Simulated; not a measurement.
# The self-interstitial O_i (8-fold void) in Al2O3 (R-3c) at charge 0

Aim: the structure, spin and electronic states of O_i (8-fold void) in Al2O3 (R-3c) with charge 0. The model is a cell of 80 host atoms with 1 O put in.

Method: plane-wave PAW DFT, PBEsol; relaxation and single points of a defect supercell.

**1. Set-up**

The cell holds 81 atoms: 32 Al and 49 O. Cell: a = 10.280 Å, b = 10.280 Å, c = 10.280 Å, α = 55.3°, β = 55.3°, γ = 55.3°. It derives from Al2O3 (space group R-3c). Nearest the centre at fractional (0.495, 0.496, 0.009): O81 at 0.00 Å, Al63 at 1.93 Å, Al12 at 1.93 Å, O47 at 1.93 Å, O10 at 1.93 Å, O59 at 1.98 Å, O28 at 1.99 Å, O75 at 2.04 Å.

Screening for the image-charge correction: ε∞ = (3.30, 3.30, 3.26), ε0 = (9.72, 9.72, 11.81), from a response run on this crystal (DFPT, PBEsol) at that run's own cell.

The cell's shortest repeat is 9.5 Å.

**2. Relaxation, PBEsol**

Each atom starts 0.05 Å or so off its site in a random direction. Forces are taken at one point at (¼, ¼, ¼).

A first try with fixed occupations did not converge (80 cycles in all, 20 s). This run has a Fermi–Dirac width of 0.01 eV.

The input, q0.relax_smeared/input.yaml:

```yaml
crystal:
  lattice:
    - [4.77386743, 2.75619364, 8.67653806]
    - [-4.77386743, 2.75619364, 8.67653806]
    - [0.0, -5.51238729, 8.67653806]
  atoms:
    - { symbol: Al, position: [0.32396044, 0.32396044, 0.32396044] }
    - { symbol: Al, position: [0.42603956, 0.42603956, 0.42603956] }
    - { symbol: Al, position: [0.07396044, 0.07396044, 0.07396044] }
    - { symbol: Al, position: [0.17603956, 0.17603956, 0.17603956] }
    - { symbol: O, position: [0.22207012, 0.02792988, 0.375] }
    - { symbol: O, position: [0.47207012, 0.125, 0.27792988] }
    - { symbol: O, position: [0.02792988, 0.375, 0.22207012] }
    - { symbol: O, position: [0.375, 0.22207012, 0.02792988] }
    - { symbol: O, position: [0.125, 0.27792988, 0.47207012] }
    - { symbol: O, position: [0.27792988, 0.47207012, 0.125] }
    - { symbol: Al, position: [0.32396044, 0.32396044, 0.82396044] }
    - { symbol: Al, position: [0.42603956, 0.42603956, 0.92603956] }
    - { symbol: Al, position: [0.07396044, 0.07396044, 0.57396044] }
    - { symbol: Al, position: [0.17603956, 0.17603956, 0.67603956] }
    - { symbol: O, position: [0.22207012, 0.02792988, 0.875] }
    - { symbol: O, position: [0.47207012, 0.125, 0.77792988] }
    - { symbol: O, position: [0.02792988, 0.375, 0.72207012] }
    - { symbol: O, position: [0.375, 0.22207012, 0.52792988] }
    - { symbol: O, position: [0.125, 0.27792988, 0.97207012] }
    - { symbol: O, position: [0.27792988, 0.47207012, 0.625] }
    - { symbol: Al, position: [0.32396044, 0.82396044, 0.32396044] }
    - { symbol: Al, position: [0.42603956, 0.92603956, 0.42603956] }
    - { symbol: Al, position: [0.07396044, 0.57396044, 0.07396044] }
    - { symbol: Al, position: [0.17603956, 0.67603956, 0.17603956] }
    - { symbol: O, position: [0.22207012, 0.52792988, 0.375] }
    - { symbol: O, position: [0.47207012, 0.625, 0.27792988] }
    - { symbol: O, position: [0.02792988, 0.875, 0.22207012] }
    - { symbol: O, position: [0.375, 0.72207012, 0.02792988] }
    - { symbol: O, position: [0.125, 0.77792988, 0.47207012] }
    - { symbol: O, position: [0.27792988, 0.97207012, 0.125] }
    - { symbol: Al, position: [0.32396044, 0.82396044, 0.82396044] }
    - { symbol: Al, position: [0.42603956, 0.92603956, 0.92603956] }
    - { symbol: Al, position: [0.07396044, 0.57396044, 0.57396044] }
    - { symbol: Al, position: [0.17603956, 0.67603956, 0.67603956] }
    - { symbol: O, position: [0.22207012, 0.52792988, 0.875] }
    - { symbol: O, position: [0.47207012, 0.625, 0.77792988] }
    - { symbol: O, position: [0.02792988, 0.875, 0.72207012] }
    - { symbol: O, position: [0.375, 0.72207012, 0.52792988] }
    - { symbol: O, position: [0.125, 0.77792988, 0.97207012] }
    - { symbol: O, position: [0.27792988, 0.97207012, 0.625] }
    - { symbol: Al, position: [0.82396044, 0.32396044, 0.32396044] }
    - { symbol: Al, position: [0.92603956, 0.42603956, 0.42603956] }
    - { symbol: Al, position: [0.57396044, 0.07396044, 0.07396044] }
    - { symbol: Al, position: [0.67603956, 0.17603956, 0.17603956] }
    - { symbol: O, position: [0.72207012, 0.02792988, 0.375] }
    - { symbol: O, position: [0.97207012, 0.125, 0.27792988] }
    - { symbol: O, position: [0.52792988, 0.375, 0.22207012] }
    - { symbol: O, position: [0.875, 0.22207012, 0.02792988] }
    - { symbol: O, position: [0.625, 0.27792988, 0.47207012] }
    - { symbol: O, position: [0.77792988, 0.47207012, 0.125] }
    - { symbol: Al, position: [0.82396044, 0.32396044, 0.82396044] }
    - { symbol: Al, position: [0.92603956, 0.42603956, 0.92603956] }
    - { symbol: Al, position: [0.57396044, 0.07396044, 0.57396044] }
    - { symbol: Al, position: [0.67603956, 0.17603956, 0.67603956] }
    - { symbol: O, position: [0.72207012, 0.02792988, 0.875] }
    - { symbol: O, position: [0.97207012, 0.125, 0.77792988] }
    - { symbol: O, position: [0.52792988, 0.375, 0.72207012] }
    - { symbol: O, position: [0.875, 0.22207012, 0.52792988] }
    - { symbol: O, position: [0.625, 0.27792988, 0.97207012] }
    - { symbol: O, position: [0.77792988, 0.47207012, 0.625] }
    - { symbol: Al, position: [0.82396044, 0.82396044, 0.32396044] }
    - { symbol: Al, position: [0.92603956, 0.92603956, 0.42603956] }
    - { symbol: Al, position: [0.57396044, 0.57396044, 0.07396044] }
    - { symbol: Al, position: [0.67603956, 0.67603956, 0.17603956] }
    - { symbol: O, position: [0.72207012, 0.52792988, 0.375] }
    - { symbol: O, position: [0.97207012, 0.625, 0.27792988] }
    - { symbol: O, position: [0.52792988, 0.875, 0.22207012] }
    - { symbol: O, position: [0.875, 0.72207012, 0.02792988] }
    - { symbol: O, position: [0.625, 0.77792988, 0.47207012] }
    - { symbol: O, position: [0.77792988, 0.97207012, 0.125] }
    - { symbol: Al, position: [0.82396044, 0.82396044, 0.82396044] }
    - { symbol: Al, position: [0.92603956, 0.92603956, 0.92603956] }
    - { symbol: Al, position: [0.57396044, 0.57396044, 0.57396044] }
    - { symbol: Al, position: [0.67603956, 0.67603956, 0.67603956] }
    - { symbol: O, position: [0.72207012, 0.52792988, 0.875] }
    - { symbol: O, position: [0.97207012, 0.625, 0.77792988] }
    - { symbol: O, position: [0.52792988, 0.875, 0.72207012] }
    - { symbol: O, position: [0.875, 0.72207012, 0.52792988] }
    - { symbol: O, position: [0.625, 0.77792988, 0.97207012] }
    - { symbol: O, position: [0.77792988, 0.97207012, 0.625] }
    - { symbol: O, position: [0.494839, 0.495925, 0.009237] }
  host:
    repeats: [2, 2, 2]
    atoms:
      - { symbol: Al, position: [0.64792089, 0.64792089, 0.64792089] }
      - { symbol: Al, position: [0.85207911, 0.85207911, 0.85207911] }
      # ... 8 more atoms of the perfect host
basis:
  ecutwfc: 420
  xc_grid: 2
hamiltonian:
  xc: pbesol
kpoints:
  mp_grid: { grid: [1, 1, 1], shift: [0.25, 0.25, 0.25] }
scf:
  occupations: { method: fermi_dirac, width: 0.01 }
  max_iter: 80
output:
  forces: true
  charged_corrections:
    epsilon: [3.3, 3.3, 3.26]
    static_epsilon: [9.72, 9.72, 11.81]
    defect_position: [0.494839, 0.495925, 0.009237]
relax:
  f_tol: 0.02
  max_steps: 80
  random_displacement: { amplitude: 0.05, seed: 7957 }
checkpoint:
  write: "../q0.relax_smeared.run"
  compress: false
  write_wavefunctions: true
  write_every: 100000
```

Launch:

```sh
dft run input.yaml --threads 8 --pin off --max-ram 22609MiB --backend cpu --events-out ev --progress --plain --runs-dir out
```

Numbers of over 12 decimals in the logs are rounded to 6 here.

Output:

```text
[... repeated set-up lines and file paths are left out, and long positions are rounded to six places ...]
Engine: dft, aarch64-unknown-linux-gnu
Pseudopotentials: kind: paw
Pseudopotential: Al, paw, valence charge 3, recommended cutoff 420 eV (normal), Al.paw
Pseudopotential: O, paw, valence charge 6, recommended cutoff 420 eV (normal), O.paw
Functional definition: PBEsol
  exchange = pbesol_x
  correlation = pbesol_c
Crystal: 81 atoms, lattice volume = 684.980 Å³
Basis set: ecut = 420 eV, 13367 PW (Γ), exchange–correlation on 144×144×144 points (8 copies of the dense FFT grid, shifted against one another)
Bands: 276, of which v1, the nominal top of the filled ones, is band 195 counted from 1 (194 counted from 0)
Symmetry: 1 space group operations
k-points: 1
Non-local potential: Al, projectors of the file, l = 0: 2, l = 1: 2, l = 2: 1
Non-local potential: O, projectors of the file, l = 0: 2, l = 1: 2, l = 2: 1
PAW form: soft (Blöchl's): semilocal exchange-correlation on the pseudo side does not see the compensation charge
PAW frozen core: Al, regenerated for the run's functional, and the local potential with it (the file was generated under x = pbe(κ = 0.804, μ = 0.219515), c = pbe(β = 0.066725))
PAW frozen core: O, regenerated for the run's functional, and the local potential with it (the file was generated under x = pbe(κ = 0.804, μ = 0.219515), c = pbe(β = 0.066725))
PAW one-centre angular grid: Al, 110 points (default); XC on 64 Gauss nodes
PAW one-centre angular grid: O, 110 points (default); XC on 64 Gauss nodes
Initial density: superposition of atomic densities (neutral atoms: chi_scale 0, normalization atom), corrected by the library's trained network
Initial wavefunctions: pseudopotential atomic-orbital guess
Functional: x = pbesol(κ = 0.804, μ = 0.123457), c = pbesol(β = 0.046)
SCF iter   1: F=—  HF=-44379.355153 eV  |F-HF|=—  |Δ(HF+E_count)|=         —  Δρ=2.66e-2  dr2=2.45e0  ethr=1.77e-3  ⟨swp⟩=7.0  Hψ=1338  notcnv=0  defer=35
preconditioner: auto → Resta (q_TF=auto, 2.484 Å⁻¹)  ε∞=3.7  [insulator: Δε(μ)=0.070 eV  Ē_g=17.130 eV  σ=0.010 eV  W_gap=0.94  n_scr=174 (ndim 8)  ℏωp=28.0 eV  f_vac=0.000  D(μ)=11.20/eV (n_scr^D=58)  ε∞_Penn≈3.7]
SCF iter   2: F=—  HF=-44379.278732 eV  |F-HF|=—  |Δ(HF+E_count)|=   7.64e-2  Δρ=3.65e-2  dr2=2.91e0  ethr=6.29e-4  ⟨swp⟩=2.0  Hψ=474  notcnv=0  defer=72
SCF iter   3: F=—  HF=-44378.887395 eV  |F-HF|=—  |Δ(HF+E_count)|=   3.91e-1  Δρ=5.65e-3  dr2=1.80e-1  ethr=6.29e-4  ⟨swp⟩=2.0  Hψ=352  notcnv=0  defer=72
SCF iter   4: F=—  HF=-44378.880077 eV  |F-HF|=—  |Δ(HF+E_count)|=   7.32e-3  Δρ=2.00e-2  dr2=8.00e-1  ethr=4.61e-5  ⟨swp⟩=2.0  Hψ=360  notcnv=0  defer=72
SCF iter   5: F=—  HF=-44378.855357 eV  |F-HF|=—  |Δ(HF+E_count)|=   2.47e-2  Δρ=8.03e-3  dr2=1.84e-1  ethr=4.61e-5  ⟨swp⟩=1.0  Hψ=318  notcnv=0  defer=72
SCF iter   6: F=—  HF=-44378.897703 eV  |F-HF|=—  |Δ(HF+E_count)|=   4.23e-2  Δρ=2.67e-2  dr2=1.50e0  ethr=4.61e-5  ⟨swp⟩=2.0  Hψ=205  notcnv=0  defer=72  recentre
SCF iter   7: F=—  HF=-44378.886339 eV  |F-HF|=—  |Δ(HF+E_count)|=   1.14e-2  Δρ=2.04e-2  dr2=9.37e-1  ethr=4.61e-5  ⟨swp⟩=2.0  Hψ=351  notcnv=0  defer=72
SCF iter   8: F=—  HF=-44378.876743 eV  |F-HF|=—  |Δ(HF+E_count)|=   9.60e-3  Δρ=1.91e-2  dr2=8.23e-1  ethr=4.61e-5  ⟨swp⟩=1.0  Hψ=204  notcnv=0  defer=72
SCF iter   9: F=—  HF=-44378.850961 eV  |F-HF|=—  |Δ(HF+E_count)|=   2.58e-2  Δρ=4.34e-3  dr2=4.71e-2  ethr=4.61e-5  ⟨swp⟩=1.0  Hψ=204  notcnv=0  defer=72
SCF iter  10: F=—  HF=-44378.856014 eV  |F-HF|=—  |Δ(HF+E_count)|=   5.05e-3  Δρ=1.13e-2  dr2=2.95e-1  ethr=1.21e-5  ⟨swp⟩=1.0  Hψ=204  notcnv=0  defer=72  recentre
SCF iter  11: F=—  HF=-44378.850937 eV  |F-HF|=—  |Δ(HF+E_count)|=   5.08e-3  Δρ=4.27e-3  dr2=4.62e-2  ethr=1.21e-5  ⟨swp⟩=1.0  Hψ=204  notcnv=0  defer=72
SCF iter  12: F=—  HF=-44378.850645 eV  |F-HF|=—  |Δ(HF+E_count)|=   2.92e-4  Δρ=3.28e-3  dr2=2.82e-2  ethr=1.19e-5  ⟨swp⟩=1.0  Hψ=204  notcnv=0  defer=72
SCF iter  13: F=—  HF=-44378.850220 eV  |F-HF|=—  |Δ(HF+E_count)|=   4.26e-4  Δρ=4.38e-4  dr2=1.32e-3  ethr=7.24e-6  ⟨swp⟩=1.0  Hψ=204  notcnv=0  defer=72
SCF iter  14: F=—  HF=-44378.850668 eV  |F-HF|=—  |Δ(HF+E_count)|=   4.48e-4  Δρ=5.25e-4  dr2=1.72e-3  ethr=3.40e-7  ⟨swp⟩=1.0  Hψ=204  notcnv=0  defer=72
SCF iter  15: F=—  HF=-44378.850912 eV  |F-HF|=—  |Δ(HF+E_count)|=   2.45e-4  Δρ=3.04e-3  dr2=1.81e-2  ethr=3.40e-7  ⟨swp⟩=1.0  Hψ=204  notcnv=0  defer=72  recentre
SCF iter  16: F=—  HF=-44378.850597 eV  |F-HF|=—  |Δ(HF+E_count)|=   3.15e-4  Δρ=5.17e-4  dr2=1.54e-3  ethr=3.40e-7  ⟨swp⟩=1.0  Hψ=204  notcnv=0  defer=72
SCF iter  17: F=—  HF=-44378.850549 eV  |F-HF|=—  |Δ(HF+E_count)|=   4.77e-5  Δρ=5.18e-4  dr2=7.29e-4  ethr=3.40e-7  ⟨swp⟩=1.0  Hψ=204  notcnv=0  defer=72
SCF iter  18: F=—  HF=-44378.850520 eV  |F-HF|=—  |Δ(HF+E_count)|=   2.96e-5  Δρ=3.59e-4  dr2=6.71e-4  ethr=1.87e-7  ⟨swp⟩=1.0  Hψ=204  notcnv=0  defer=72
SCF iter  19: F=—  HF=-44378.850501 eV  |F-HF|=—  |Δ(HF+E_count)|=   1.89e-5  Δρ=6.17e-4  dr2=1.53e-3  ethr=1.72e-7  ⟨swp⟩=1.0  Hψ=204  notcnv=0  defer=72  recentre
SCF iter  20: F=—  HF=-44378.850459 eV  |F-HF|=—  |Δ(HF+E_count)|=   4.17e-5  Δρ=1.17e-4  dr2=1.22e-4  ethr=1.72e-7  ⟨swp⟩=1.0  Hψ=204  notcnv=0  defer=72
SCF iter  21: F=—  HF=-44378.850449 eV  |F-HF|=—  |Δ(HF+E_count)|=   9.62e-6  Δρ=1.35e-4  dr2=1.01e-4  ethr=3.14e-8  ⟨swp⟩=1.0  Hψ=204  notcnv=0  defer=72
SCF iter  22: F=—  HF=-44378.850443 eV  |F-HF|=—  |Δ(HF+E_count)|=   5.94e-6  Δρ=9.39e-5  dr2=3.93e-5  ethr=2.60e-8  ⟨swp⟩=1.0  Hψ=276  notcnv=0  defer=72
SCF iter  23: F=—  HF=-44378.850442 eV  |F-HF|=—  |Δ(HF+E_count)|=   1.67e-6  Δρ=6.78e-5  dr2=1.92e-5  ethr=1.01e-8  ⟨swp⟩=1.0  Hψ=204  notcnv=0  defer=72
SCF iter  24: F=-44378.850438 eV  HF=-44378.850441 eV  |F-HF|=2.52e-6  |Δ(HF+E_count)|=   9.56e-7  Δρ=2.17e-5  dr2=2.95e-6  ethr=2.56e-9  ⟨swp⟩=2.0  Hψ=654  notcnv=0
SCF 1 converged in 24 iterations: F = -44378.850438 eV  dr2 = 2.95e-6
  greatest PAW one-centre occupation: 0.905 electrons in one spin orbital (limit 2), on the O atom at site 80 (counted from 0), in its partial waves of l = 0
relax step   1: F+E_penalty+E_count = -44378.85043822 eV  Δ(F+E_penalty+E_count) = +0.000e0 eV  max|allowed force component| = 3.316e0 eV/Å  Δτ_max = 0.0000 Å  (24 SCF iters, dr2 threshold 1.00e-5 eV, accepted)
[... the SCF cycles and remarks between the steps are left out from here to the last step ...]
relax step   2: F+E_penalty+E_count = -44381.69570500 eV  Δ(F+E_penalty+E_count) = -2.845e0 eV  max|allowed force component| = 1.423e0 eV/Å  Δτ_max = 0.1279 Å  (21 SCF iters, dr2 threshold 1.00e-4 eV, accepted)
[...]
relax step  10: F+E_penalty+E_count = -44383.02327423 eV  Δ(F+E_penalty+E_count) = -1.983e-1 eV  max|allowed force component| = 1.014e0 eV/Å  Δτ_max = 0.0435 Å  (8 SCF iters, accepted)
relax step  11: F+E_penalty+E_count = -44383.27629999 eV  Δ(F+E_penalty+E_count) = -2.530e-1 eV  max|allowed force component| = 1.308e0 eV/Å  Δτ_max = 0.0975 Å  (6 SCF iters, dr2 threshold 1.00e-4 eV, accepted)
relax step  12: F+E_penalty+E_count = -44383.55197647 eV  Δ(F+E_penalty+E_count) = -2.757e-1 eV  max|allowed force component| = 1.359e0 eV/Å  Δτ_max = 0.1438 Å  (6 SCF iters, dr2 threshold 1.00e-4 eV, accepted)
relax step  13: F+E_penalty+E_count = -44383.73455800 eV  Δ(F+E_penalty+E_count) = -1.826e-1 eV  max|allowed force component| = 3.762e0 eV/Å  Δτ_max = 0.1949 Å  (6 SCF iters, dr2 threshold 1.00e-4 eV, accepted)
relax step  14: F+E_penalty+E_count = -44384.27659396 eV  Δ(F+E_penalty+E_count) = -5.420e-1 eV  max|allowed force component| = 2.507e0 eV/Å  Δτ_max = 0.2000 Å  (6 SCF iters, dr2 threshold 1.00e-4 eV, accepted)
relax step  15: F+E_penalty+E_count = -44384.71844878 eV  Δ(F+E_penalty+E_count) = -4.419e-1 eV  max|allowed force component| = 8.016e-1 eV/Å  Δτ_max = 0.2000 Å  (6 SCF iters, dr2 threshold 1.00e-4 eV, accepted)
relax step  16: F+E_penalty+E_count = -44384.82257086 eV  Δ(F+E_penalty+E_count) = -1.041e-1 eV  max|allowed force component| = 3.453e-1 eV/Å  Δτ_max = 0.2000 Å  (6 SCF iters, dr2 threshold 6.57e-5 eV, accepted)
relax step  17: F+E_penalty+E_count = -44384.87757339 eV  Δ(F+E_penalty+E_count) = -5.500e-2 eV  max|allowed force component| = 8.087e-1 eV/Å  Δτ_max = 0.2000 Å  (6 SCF iters, dr2 threshold 1.22e-5 eV, accepted)
relax step  18: F+E_penalty+E_count = -44384.91327036 eV  Δ(F+E_penalty+E_count) = -3.570e-2 eV  max|allowed force component| = 1.366e0 eV/Å  Δτ_max = 0.1951 Å  (6 SCF iters, dr2 threshold 1.00e-4 eV, accepted)
relax step  19: F+E_penalty+E_count = -44385.19483778 eV  Δ(F+E_penalty+E_count) = -2.816e-1 eV  max|allowed force component| = 5.724e-1 eV/Å  Δτ_max = 0.2000 Å  (6 SCF iters, dr2 threshold 1.00e-4 eV, accepted)
relax step  20: F+E_penalty+E_count = -44385.23118681 eV  Δ(F+E_penalty+E_count) = -3.635e-2 eV  max|allowed force component| = 1.393e-1 eV/Å  Δτ_max = 0.0340 Å  (6 SCF iters, dr2 threshold 5.75e-5 eV, accepted)
relax step  21: F+E_penalty+E_count = -44385.23264807 eV  Δ(F+E_penalty+E_count) = -1.461e-3 eV  max|allowed force component| = 1.822e-2 eV/Å  Δτ_max = 0.0066 Å  (6 SCF iters, dr2 threshold 1.21e-6 eV, accepted)
iter 1 solved again at ethr=1.00e-12 eV; its pass at ethr=3.10e-3 eV (dr2=2.20e-9 eV) is discarded
SCF iter   1: F=—  HF=-44385.232614 eV  |F-HF|=—  |Δ(HF+E_count)|=         —  Δρ=6.42e-7  dr2=2.17e-9  ethr=1.00e-12  ⟨swp⟩=2.0  Hψ=963  notcnv=0  defer=77
iter 2 did not close the SCF: its close was put off for the readings that it lacked (scf_convergence_deferred on its scf_iter line)
SCF iter   2: F=-44385.232648 eV  HF=-44385.232648 eV  |F-HF|=2.62e-10  |Δ(HF+E_count)|=   3.42e-5  Δρ=2.56e-7  dr2=4.96e-10  ethr=1.00e-12  ⟨swp⟩=2.0  Hψ=394  notcnv=0  defer=77
iter 3 did not close the SCF: its close was put off for the readings that it lacked (scf_convergence_deferred on its scf_iter line)
SCF iter   3: F=-44385.232648 eV  HF=-44385.232648 eV  |F-HF|=1.16e-10  |Δ(HF+E_count)|=  5.82e-11  Δρ=1.35e-7  dr2=1.89e-10  ethr=1.00e-12  ⟨swp⟩=1.0  Hψ=199  notcnv=0  defer=77
iter 4 did not close the SCF: its close was put off for the readings that it lacked (scf_convergence_deferred on its scf_iter line)
SCF iter   4: F=-44385.232648 eV  HF=-44385.232648 eV  |F-HF|=7.28e-12  |Δ(HF+E_count)|=  5.09e-11  Δρ=3.18e-8  dr2=1.31e-11  ethr=1.00e-12  ⟨swp⟩=1.0  Hψ=199  notcnv=0  defer=77
iter 5 did not close the SCF: its close was put off for the readings that it lacked (scf_convergence_deferred on its scf_iter line)
SCF iter   5: F=-44385.232648 eV  HF=-44385.232648 eV  |F-HF|=0.00e0  |Δ(HF+E_count)|=  7.28e-12  Δρ=1.71e-8  dr2=1.34e-12  ethr=1.00e-12  ⟨swp⟩=1.0  Hψ=199  notcnv=0  defer=77
SCF iter   6: F=-44385.232648 eV  HF=-44385.232648 eV  |F-HF|=0.00e0  |Δ(HF+E_count)|=  1.46e-11  Δρ=5.79e-9  dr2=1.73e-13  ethr=1.00e-12  ⟨swp⟩=1.0  Hψ=479  notcnv=0
SCF 22 converged in 6 iterations: F = -44385.232648 eV  dr2 = 1.73e-13
relax step  22: F+E_penalty+E_count = -44385.23264807 eV  Δ(F+E_penalty+E_count) = -6.257e-10 eV  max|allowed force component| = 1.823e-2 eV/Å  Δτ_max = 0.0000 Å  (6 SCF iters, accepted)
NSCF: frozen V_eff on 1 k-points
the band table was solved once a step of the walk had ended and its energy, with any forces and stress, was formed, with the checks that follow a solve (1295 applications of the Hamiltonian). They found nothing against the state; [...]
SCF converged after 6 iterations
Free energy (F): -44385.232648 eV
Harris-Foulkes:  -44385.232648 eV  (|F-HF|=0.00e0)
Internal energy: -44385.232648 eV  (E = F + TS)
E sigma→0 (E₀):  -44385.232648 eV
Fermi energy:    10.727190 eV
--- Per-component energies (eV) ---
  E_band       = 508.002676
  E_kinetic    = 9615.075450
  E_local      = -16133.468134  (includes V_loc(G=0)·N_el)
  E_nonlocal   = 2663.051499
  E_hartree    = 5951.737536
  E_xc         = -4922.841127
  E_vxc        = -5638.697513  (∫ρ·V_xc dr)
  E_paw        = -22047.941106  (= ΣΔE_a)
  E_vpaw       = -1901.557311  (= ΣTr[D̂ρ^β])
  E_aug_tail   = 0.123608  (compensation charges beyond the density's cutoff)
  E_ewald      = -19513.311929
  E_core_change = 2.341556  (= ΣΔE_core)
  E_smearing   = -0.000000  (= −TS)
  E_closure    = 0.000000  (closes the sum)
  Σ components = -44385.232648   (vs F -44385.232648, Δ=0.00e0)
--- Forces (eV/Å), atoms counted from 1 ---
  atom   1  Al     0.00046841    -0.00139949    -0.00079643
  atom   2  Al     0.00042194    -0.00150032     0.00030986
  [... 7 atoms left out ...]
  atom  10  O      0.00198880     0.00111123     0.00028733
  [... 1 atom left out ...]
  atom  12  Al     0.00674992    -0.00555467    -0.00871906
  [... 15 atoms left out ...]
  atom  28  O      0.00170511     0.00088989     0.00090937
  [... 7 atoms left out ...]
  atom  36  O     -0.01644325     0.00601581    -0.01822908
  [... 10 atoms left out ...]
  atom  47  O      0.00045857     0.00244424    -0.00183676
  [... 11 atoms left out ...]
  atom  59  O     -0.00116132    -0.00219485     0.00121342
  [... 3 atoms left out ...]
  atom  63  Al    -0.00438438    -0.00491569     0.00193683
  [... 11 atoms left out ...]
  atom  75  O      0.00460693     0.00319963     0.00919157
  [... 5 atoms left out ...]
  atom  81  O      0.01784203    -0.01610940     0.01712419
  max |Σ_I F_I| component: 4.22e-7 eV/Å
--- Band table (eV) ---
  k-point 0: bands = ["-14.0132", "-11.3482", "-10.8546", "-10.4611", [... 268 left out ...] "20.6981", "20.7647", "20.7989", "20.8331"]
--- Relaxed structure (22 steps of the walk, 21 accepted, 0 SCFs on fresh bases) ---
  F+E_penalty+E_count = -44385.23264807 eV   max|allowed force component| = 1.823e-2 eV/Å
  atoms:
    - { symbol: Al, position: [0.324812, 0.322642, 0.326312] }
    - { symbol: Al, position: [0.428021, 0.424674, 0.427031] }
    [... 7 atoms left out ...]
    - { symbol: O, position: [0.276374, 0.468811, 0.129609] }
    [... 1 atom left out ...]
    - { symbol: Al, position: [0.428166, 0.410414, 0.938410] }
    [... 15 atoms left out ...]
    - { symbol: O, position: [0.370635, 0.728014, 0.035531] }
    [... 7 atoms left out ...]
    - { symbol: O, position: [0.409268, 0.670576, 0.740880] }
    [... 10 atoms left out ...]
    - { symbol: O, position: [0.529540, 0.373922, 0.222269] }
    [... 11 atoms left out ...]
    - { symbol: O, position: [0.631151, 0.265398, 0.978614] }
    [... 3 atoms left out ...]
    - { symbol: Al, position: [0.574514, 0.573579, 0.076184] }
    [... 11 atoms left out ...]
    - { symbol: O, position: [0.734264, 0.524238, 0.879229] }
    [... 5 atoms left out ...]
    - { symbol: O, position: [0.512658, 0.576679, -0.155751] }
```

Wall time 2.1 min (8 threads of Arm Neoverse V2, shared host); peak memory 1.4 GiB; 15 min of CPU time.

(Part 1 of 2 ends here.)

[Logs are printed without paths, hosts, clocks, repeated set-up lines and the standing remarks that a program may print on its own settings, such as how far it seeks lower states.]

[Hosts, paths, dates, database ids (printed as entryN), source tags and the programs' standing remarks are cut or masked in the printed files.]

[A defect's name tells the site on which it was built; relaxed atoms can leave that site.]

[For some hosts the program warned that the k-mesh of the response run may be too coarse for force constants and the static dielectric constant; such warnings are not shown here.]
